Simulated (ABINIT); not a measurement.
# Cs2LiGaF6 (P-3m1): G0W0 on several meshes in ABINIT

How does the mesh move the gap of Cs2LiGaF6 (P-3m1)?

Program: ABINIT 10.8.3. Level of theory: LDA and many-body steps on it, plane waves. Results are calculated unless marked as measured.

## (1) Starting point

Symmetry: P-3m1, No. 164, trigonal system. Conventional cell: a = 6.249 Å, b = 6.249 Å, c = 5.086 Å, α = 90.00°, β = 90.00°, γ = 120.00°. Nearest to Cs lie 12 F at 3.14 to 3.33 Å. Nearest to Li lie 6 F at 2.01 Å. Ga has 6 F at 1.93 Å nearest. Nearest to F lie 1 Ga at 1.93 Å and 1 Li at 2.01 Å and 4 Cs at 3.14 to 3.33 Å. Farther neighbours and most contacts between anions are not listed.

As a file:

```cif
data_structure
_symmetry_space_group_name_H-M 'P-3m1'
_symmetry_Int_Tables_number 164
_cell_length_a 6.2490
_cell_length_b 6.2490
_cell_length_c 5.0860
_cell_angle_alpha 90.000
_cell_angle_beta 90.000
_cell_angle_gamma 120.000
_cell_volume 172.00
loop_
_atom_site_label
_atom_site_type_symbol
_atom_site_symmetry_multiplicity
_atom_site_Wyckoff_symbol
_atom_site_fract_x
_atom_site_fract_y
_atom_site_fract_z
_atom_site_occupancy
Cs1 Cs 2 d 0.33333 0.66667 0.26990 1
Li1 Li 1 b 0.00000 0.00000 0.50000 1
Ga1 Ga 1 a 0.00000 0.00000 0.00000 1
F1 F 6 i 0.13900 0.27800 0.76180 1
```

The cell and positions come from the Crystallography Open Database and are kept as given unless a step says otherwise. Spin-orbit coupling is left out unless a step names it.

## (2) Empty states on the mesh, 3×3×2 mesh, 340 bands

This step: ABINIT 10.8.3; DFT, LDA, plane waves, norm-conserving pseudopotentials.

The sums over transitions need many empty states on a uniform mesh; this step solves for them.

The input, run.abi:

```
acell 3*1.0 Angstrom
rprim 
  6.248999999972 0.000000000007 0.000000000000
  -3.124499999992 5.411792748221 0.000000000000
  0.000000000000 0.000000000000 5.086000000000
ntypat 4
znucl 55 3 31 9
natom 10
typat 1 1 2 3 4 4 4 4 4 4
xred 
  0.333333333333 0.666666666667 0.269900000000
  0.666666666667 0.333333333333 0.730100000000
  0.000000000000 0.000000000000 0.500000000000
  0.000000000000 0.000000000000 0.000000000000
  0.139000000000 0.278000000000 0.761800000000
  0.722000000000 0.861000000000 0.761800000000
  0.139000000000 0.861000000000 0.761800000000
  0.278000000000 0.139000000000 0.238200000000
  0.861000000000 0.722000000000 0.238200000000
  0.861000000000 0.139000000000 0.238200000000
pp_dirpath "pseudos"
pseudos "Cs.upf, Li.upf, Ga.upf, F.upf"
ecut 45
ngkpt 3 3 2
nshiftk 1
shiftk 0 0 0
kptopt 1
chksymbreak 0
iscf -2
irdden 1
istwfk *1
nband 340
nbdbuf 30
tolwfr 1e-09
nstep 60
prtvol 0
indata_prefix "in"
outdata_prefix "out"
tmpdata_prefix "tmp"
```

Launch:

```
> OMP_NUM_THREADS=1 mpirun -n 4 abinit run.abi > log
```

Numbers of over 12 decimals in the logs are rounded to 6 here.

What it wrote:

```text
.Version 10.8.3 of ABINIT. v10.8.2 released Aug 2026.

 Symmetries : space group P-3 m 1 (#164); Bravais hP (primitive hexag.)
[... echo of the input left out ...]
== DATASET  1 ==================================================================
-   mpi_nproc: 4, omp_nthreads: 1 (-1 if OMP is not activated)

--- !DatasetInfo
iteration_state: {dtset: 1, }
dimensions: {natom: 10, nkpt: 6, mband: 340, nsppol: 1, nspinor: 1, nspden: 1, mpw: 16782, }
cutoff_energies: {ecut:  45.0, pawecutdg:  -1.0, }
[...]
2.81895    2.81895    2.83304    2.83306    2.84896    2.84896    2.84905    2.85025
   2.87240    2.87242    2.88174    2.88180    2.88995    2.89399    2.89758    2.89765
   2.90004    2.91622    2.94106    2.94462
 prteigrs : prtvol=0 or 1, do not print more k-points.

== END DATASET(S) ==============================================================
================================================================================

 -outvars: echo values of variables after computation  --------
            nband         340
             nkpt           6
          spgroup         164
 [... the other variables as echoed above ...]

 Calculation completed.
```

Elapsed: 17 min, on 4 MPI ranks of Intel Xeon Platinum 8559C (Emerald Rapids), shared host; peak memory 1 GiB; 67 min of CPU time.

Numbers from this step:

```
gap                                                           : 5.993 eV
k of the valence top                                          : 0, 0, 0
k of the conduction bottom                                    : 0, 0, 0
least direct gap                                              : 5.993 eV
k points computed                                             : 6
lowest point of the top converged band, above the valence top : 72.4171 eV
```

On this mesh the gap is 5.993 eV.

The density comes from a self-consistent run that is not shown.

## (3) Screening, 3×3×2 mesh, 151 bands, screening to 141.5 eV

The RPA dielectric matrix is built and inverted for each q.

This step: RPA screening on LDA, plane waves, norm-conserving pseudopotentials.

Edit run.abi of step 2 so:

```diff
@@ -28,10 +28,11 @@
 chksymbreak 0
-iscf -2
-irdden 1
 istwfk *1
-nband 340
-nbdbuf 30
-tolwfr 1e-09
-nstep 60
-prtvol 0
+occopt 1
+irdwfk 1
+optdriver 3
+nband 151
+ecuteps 5.2
+inclvkb 2
+awtr 1
+symchi 1
 indata_prefix "in"
```

What it wrote:

```text
.Version 10.8.3 of ABINIT. v10.8.2 released Aug 2026.

 Symmetries : space group P-3 m 1 (#164); Bravais hP (primitive hexag.)
[... echo of the input left out ...]
== DATASET  1 ==================================================================
-   mpi_nproc: 4, omp_nthreads: 1 (-1 if OMP is not activated)

--- !DatasetInfo
iteration_state: {dtset: 1, }
dimensions: {natom: 10, nkpt: 6, mband: 151, nsppol: 1, nspinor: 1, nspden: 1, mpw: 16782, }
cutoff_energies: {ecut:  45.0, pawecutdg:  -1.0, }
electrons: {nelect:   8.40000000E+01, charge:   0.00000000E+00, occopt:   1.00000000E+00, tsmear:   1.00000000E-02, }

 SCREENING: Calculation of the susceptibility and dielectric matrices

 Based on a program developped by R.W. Godby, V. Olevano, G. Onida, and L. Reining.
 Incorporated in ABINIT by V. Olevano, G.-M. Rignanese, and M. Torrent.
.Using double precision arithmetic ; gwpc =  8

[... cell and pseudopotentials left out ...]
--------------------------------------------------------------------------------

 ==== K-mesh for the wavefunctions ====
 Number of points in the irreducible wedge :     6
[... list of points left out ...]
 Together with 12 symmetry operations and time-reversal symmetry
 yields    18 points in the full Brillouin Zone.

 ==== Q-mesh for the screening function ====
 Number of points in the irreducible wedge :     6
[... list of points left out ...]
 Together with 12 symmetry operations and time-reversal symmetry
 yields    18 points in the full Brillouin Zone.

 setmesh: FFT mesh size selected  =    45x   45x   40
          total number of points  =        81000

 vcoul_init : cutoff-mode = AUXILIARY_FUNCTION
 q-points for optical limit:   1
     1)      0.000010    0.000020    0.000030

- screening: taking advantage of time-reversal symmetry
- Maximum band index for partially occupied states nbvw = 42
- Remaining bands to be divided among processors   nbcw = 109
- Number of bands treated by each node ~27

 Number of electrons calculated from density =   84.0000; Expected =   84.0000
 average of density, n =  0.072369
 r_s =    1.4886
 omega_plasma =   25.9497 [eV]

 calculating chi0 at frequencies [eV] :
  1    0.000000E+00    0.000000E+00
  2    0.000000E+00    2.594973E+01

--------------------------------------------------------------------------------
  q-point number  1        q = ( 0.000000, 0.000000, 0.000000) [r.l.u.]
--------------------------------------------------------------------------------
[... chi0 elements left out ...]
 For q-point:  0.000010 0.000020 0.000030
  dielectric constant =   2.1900
  dielectric constant without local fields =   2.4625

  Average fulfillment of the sum rule on Im[epsilon] for q-point    1 :     35.05  [%]
[... wings left out ...]
  q-point number  2        q = ( 0.333333, 0.000000, 0.000000) [r.l.u.]
--------------------------------------------------------------------------------
[... chi0 elements left out ...]
  Average fulfillment of the sum rule on Im[epsilon] for q-point    2 :     41.78  [%]

 [... 4 further q-points ...]
```

Run time: 6.5 min. Hardware: 4 MPI ranks; peak memory 4.2 GiB.

Numbers from this step:

| Item | Value |
| --- | --- |
| ε∞ with local fields, on this mesh, along the program's q direction | 2.19 |
| the same without local fields | 2.462 |
| plasma frequency | 25.95 eV |
| plane waves in the screening matrix | 645 |

Local fields lower ε∞ by 11 %. On a Γ-centred mesh this coarse the value itself is usually too large, while a short band sum pulls it down.

## (4) 3×3×2

The self-energy is evaluated for the states that the input lists, and the levels follow from it, in one-shot runs by the linearised quasiparticle equation.

This step: G0W0 on LDA, plane waves, norm-conserving pseudopotentials.

Edit run.abi of step 3 so:

```diff
@@ -31,8 +31,15 @@
 irdwfk 1
-optdriver 3
+optdriver 4
 nband 151
+gwcalctyp 0
+ecutsigx 45
+symsigma 1
+nkptgw 1
+kptgw 
+  0.0000000000 0.0000000000 0.0000000000
+bdgw 
+  40 44
 ecuteps 5.2
-inclvkb 2
-awtr 1
-symchi 1
+irdscr 1
+ppmodel 1
 indata_prefix "in"
```

What it wrote:

```text
.Version 10.8.3 of ABINIT. v10.8.2 released Aug 2026.

 Symmetries : space group P-3 m 1 (#164); Bravais hP (primitive hexag.)
[... echo of the input left out ...]
== DATASET  1 ==================================================================
-   mpi_nproc: 4, omp_nthreads: 1 (-1 if OMP is not activated)

--- !DatasetInfo
iteration_state: {dtset: 1, }
dimensions: {natom: 10, nkpt: 6, mband: 151, nsppol: 1, nspinor: 1, nspden: 1, mpw: 16782, }
cutoff_energies: {ecut:  45.0, pawecutdg:  -1.0, }
electrons: {nelect:   8.40000000E+01, charge:   0.00000000E+00, occopt:   1.00000000E+00, tsmear:   1.00000000E-02, }

 SIGMA: Calculation of the GW corrections

 Based on a program developped by R.W. Godby, V. Olevano, G. Onida, and L. Reining.
 Incorporated in ABINIT by V. Olevano, G.-M. Rignanese, and M. Torrent.
.Using double precision arithmetic ; gwpc =  8

[... cell and pseudopotentials left out ...]
--------------------------------------------------------------------------------

 ==== K-mesh for the wavefunctions ====
 Number of points in the irreducible wedge :     6
[... list of points left out ...]
 Together with 12 symmetry operations and time-reversal symmetry
 yields    18 points in the full Brillouin Zone.

 ==== Q-mesh for screening function ====
 Number of points in the irreducible wedge :     6
[... list of points left out ...]
 Together with 12 symmetry operations and time-reversal symmetry
 yields    18 points in the full Brillouin Zone.

 vcoul_init : cutoff-mode = AUXILIARY_FUNCTION
 q-points for optical limit:   1
     1)      0.000010    0.000020    0.000030
 setmesh: FFT mesh size selected  =    64x   64x   60
          total number of points  =       245760

 Number of electrons calculated from density =   84.0000; Expected =   84.0000
 average of density, n =  0.072369
 r_s =    1.4886
 omega_plasma =   25.9497 [eV]

 === KS Band Gaps ===
  >>>> For spin  1
   Minimum direct gap =   5.9934 [eV], located at k-point      :   0.0000  0.0000  0.0000
   Fundamental gap    =   5.9934 [eV], Top of valence bands at :   0.0000  0.0000  0.0000
                                       Bottom of conduction at :   0.0000  0.0000  0.0000
 SIGMA fundamental parameters:
 PLASMON POLE MODEL  1
 number of plane-waves for SigmaX                16679
 number of plane-waves for SigmaC and W            645
 number of plane-waves for wavefunctions         16679
 number of bands                                   151
 number of independent spin polarizations            1
 number of spinorial components                      1
 number of k-points in IBZ                           6
 number of q-points in IBZ                           6
 number of symmetry operations                      12
 number of k-points in BZ                           18
 number of q-points in BZ                           18
 number of frequencies for dSigma/dE                 9
 frequency step for dSigma/dE [eV]                0.25
 number of omega for Sigma on real axis              0
 max omega for Sigma on real axis  [eV]           0.00
 zcut for avoiding poles [eV]                     0.10

 EPSILON^-1 parameters (SCR file):
 dimension of the eps^-1 matrix on file            645
 dimension of the eps^-1 matrix used               645
 number of plane-waves for wavefunctions         16679
 number of bands                                   151
 number of q-points in IBZ                           6
 number of frequencies                               2
 number of real frequencies                          1
 number of imag frequencies                          1

 matrix elements of self-energy operator (all in [eV])

 Perturbative Calculation

--- !SelfEnergy_ee
iteration_state: {dtset: 1, }
kpoint     : [   0.000,    0.000,    0.000, ]
spin       : 1
KS_gap     :    5.993
QP_gap     :   10.077
Delta_QP_KS:    4.083
data: !SigmaeeData |
     Band     E0 <VxcDFT>   SigX SigC(E0)      Z dSigC/dE  Sig(E)    E-E0       E
       40  -0.751 -22.267 -30.024   5.464   0.798  -0.253 -24.097  -1.830  -2.581
       41  -0.751 -22.267 -30.024   5.464   0.798  -0.253 -24.097  -1.830  -2.581
       42  -0.612 -22.365 -30.250   5.604   0.795  -0.257 -24.180  -1.814  -2.426
       43   5.381 -12.794  -7.850  -2.352   0.876  -0.142 -10.525   2.269   7.650
       44   7.752  -8.880  -4.161  -2.580   0.887  -0.128  -6.983   1.896   9.648

== END DATASET(S) ==============================================================
================================================================================

 -outvars: echo values of variables after computation  --------
           etotal      0.0000000000E+00
            nband         151
             nkpt           6
          spgroup         164
 [... the other variables as echoed above ...]

 Calculation completed.
```

Wall time 33 s (4 MPI ranks); peak memory 2.5 GiB; 2.2 min of CPU time.

Numbers from this step:

```
G0W0 gap on the points computed              : 10.08 eV
starting gap on the mesh                     : 5.993 eV
k of the valence top                         : 0, 0, 0
k of the conduction bottom                   : 0, 0, 0
Z at the valence top                         : 0.795
Z at the conduction bottom                   : 0.876
least direct G0W0 gap on the computed points : 10.08 eV
```

The gap on the mesh goes from 5.99 eV to 10.08 eV, a correction of +4.08 eV.

## (5) Empty states on the mesh, 3×3×4 mesh, 165 bands

This step: DFT, LDA, plane waves, norm-conserving pseudopotentials.

Edit run.abi of step 4 so:

```diff
@@ -23,3 +23,3 @@
 ecut 45
-ngkpt 3 3 2
+ngkpt 3 3 4
 nshiftk 1
@@ -28,18 +28,10 @@
 chksymbreak 0
+iscf -2
+irdden 1
 istwfk *1
-occopt 1
-irdwfk 1
-optdriver 4
-nband 151
-gwcalctyp 0
-ecutsigx 45
-symsigma 1
-nkptgw 1
-kptgw 
-  0.0000000000 0.0000000000 0.0000000000
-bdgw 
-  40 44
-ecuteps 5.2
-irdscr 1
-ppmodel 1
+nband 165
+nbdbuf 14
+tolwfr 1e-09
+nstep 60
+prtvol 0
 indata_prefix "in"
```

What it wrote:

```text
.Version 10.8.3 of ABINIT. v10.8.2 released Aug 2026.

 Symmetries : space group P-3 m 1 (#164); Bravais hP (primitive hexag.)
[... echo of the input left out ...]
== DATASET  1 ==================================================================
-   mpi_nproc: 4, omp_nthreads: 1 (-1 if OMP is not activated)

--- !DatasetInfo
iteration_state: {dtset: 1, }
dimensions: {natom: 10, nkpt: 10, mband: 165, nsppol: 1, nspinor: 1, nspden: 1, mpw: 16782, }
cutoff_energies: {ecut:  45.0, pawecutdg:  -1.0, }
[...]
1.42130    1.42597    1.42597    1.43126    1.43368    1.43368    1.44602    1.44792
   1.44893    1.44893    1.48215    1.48790    1.48790    1.49549    1.49549    1.49679
   1.49871    1.49871    1.52723    1.52728    1.54823
 prteigrs : prtvol=0 or 1, do not print more k-points.

== END DATASET(S) ==============================================================
================================================================================

 -outvars: echo values of variables after computation  --------
            nband         165
             nkpt          10
          spgroup         164
 [... the other variables as echoed above ...]

 Calculation completed.
```

Run time: 5.1 min. Hardware: 4 MPI ranks; peak memory 0.87 GiB.

This step gave:

```
gap                                                           : 5.993 eV
k of the valence top                                          : 0, 0, 0
k of the conduction bottom                                    : 0, 0, 0
least direct gap                                              : 5.993 eV
k points computed                                             : 10
lowest point of the top converged band, above the valence top : 39.68 eV
```

On this mesh the gap is 5.993 eV.

## (6) Screening, 3×3×4 mesh, 151 bands, screening to 141.5 eV

This step: RPA screening on LDA, plane waves, norm-conserving pseudopotentials.

Edit run.abi of step 5 so:

```diff
@@ -28,10 +28,11 @@
 chksymbreak 0
-iscf -2
-irdden 1
 istwfk *1
-nband 165
-nbdbuf 14
-tolwfr 1e-09
-nstep 60
-prtvol 0
+occopt 1
+irdwfk 1
+optdriver 3
+nband 151
+ecuteps 5.2
+inclvkb 2
+awtr 1
+symchi 1
 indata_prefix "in"
```

What it wrote:

```text
.Version 10.8.3 of ABINIT. v10.8.2 released Aug 2026.

 Symmetries : space group P-3 m 1 (#164); Bravais hP (primitive hexag.)
[... echo of the input left out ...]
== DATASET  1 ==================================================================
-   mpi_nproc: 4, omp_nthreads: 1 (-1 if OMP is not activated)

--- !DatasetInfo
iteration_state: {dtset: 1, }
dimensions: {natom: 10, nkpt: 10, mband: 151, nsppol: 1, nspinor: 1, nspden: 1, mpw: 16782, }
cutoff_energies: {ecut:  45.0, pawecutdg:  -1.0, }
electrons: {nelect:   8.40000000E+01, charge:   0.00000000E+00, occopt:   1.00000000E+00, tsmear:   1.00000000E-02, }

 SCREENING: Calculation of the susceptibility and dielectric matrices

 Based on a program developped by R.W. Godby, V. Olevano, G. Onida, and L. Reining.
 Incorporated in ABINIT by V. Olevano, G.-M. Rignanese, and M. Torrent.
.Using double precision arithmetic ; gwpc =  8

[... cell and pseudopotentials left out ...]
--------------------------------------------------------------------------------

 ==== K-mesh for the wavefunctions ====
 Number of points in the irreducible wedge :    10
[... list of points left out ...]
 Together with 12 symmetry operations and time-reversal symmetry
 yields    36 points in the full Brillouin Zone.

 ==== Q-mesh for the screening function ====
 Number of points in the irreducible wedge :    10
[... list of points left out ...]
 Together with 12 symmetry operations and time-reversal symmetry
 yields    36 points in the full Brillouin Zone.

 setmesh: FFT mesh size selected  =    45x   45x   40
          total number of points  =        81000

 vcoul_init : cutoff-mode = AUXILIARY_FUNCTION
 q-points for optical limit:   1
     1)      0.000010    0.000020    0.000030

- screening: taking advantage of time-reversal symmetry
- Maximum band index for partially occupied states nbvw = 42
- Remaining bands to be divided among processors   nbcw = 109
- Number of bands treated by each node ~27

 Number of electrons calculated from density =   84.0000; Expected =   84.0000
 average of density, n =  0.072369
 r_s =    1.4886
 omega_plasma =   25.9497 [eV]

 calculating chi0 at frequencies [eV] :
  1    0.000000E+00    0.000000E+00
  2    0.000000E+00    2.594973E+01

--------------------------------------------------------------------------------
  q-point number  1        q = ( 0.000000, 0.000000, 0.000000) [r.l.u.]
--------------------------------------------------------------------------------
[... chi0 elements left out ...]
 For q-point:  0.000010 0.000020 0.000030
  dielectric constant =   2.1861
  dielectric constant without local fields =   2.4585

  Average fulfillment of the sum rule on Im[epsilon] for q-point    1 :     35.04  [%]
[... wings left out ...]
  q-point number  2        q = ( 0.333333, 0.000000, 0.000000) [r.l.u.]
--------------------------------------------------------------------------------
[... chi0 elements left out ...]
  Average fulfillment of the sum rule on Im[epsilon] for q-point    2 :     41.78  [%]

 [... 8 further q-points ...]
```

Wall time 11 min (4 MPI ranks); peak memory 5.8 GiB.

Numbers from this step:

```
ε∞ with local fields, on this mesh, along the program's q direction : 2.186
the same without local fields                                       : 2.458
plasma frequency                                                    : 25.95 eV
plane waves in the screening matrix                                 : 645
```

[end of part 1 of 2]

[Paths, hosts, dates, memory and timing lines, banners, echoed tables and standing remarks are left out of the program output.]

[Logs are printed without paths, hosts, clocks, repeated set-up lines and the standing remarks that a program may print on its own settings, such as how far it seeks lower states.]

[Runs of the session that timed out or met a known fault of the program may be left out.]

[Hosts, paths, dates, database ids (printed as entryN), source tags and the programs' standing remarks are cut or masked in the printed files.]

[G0W0 gaps are taken among the corrected bands and points alone; a level outside them can change the order at an edge.]

[Where the unnamed code stands beside ABINIT at settings called matched, ABINIT's density can come from a denser mesh and the files from another edition; pairs whose starting gaps differed by over 0.03 eV were left out, so agreement reads better than it is.]
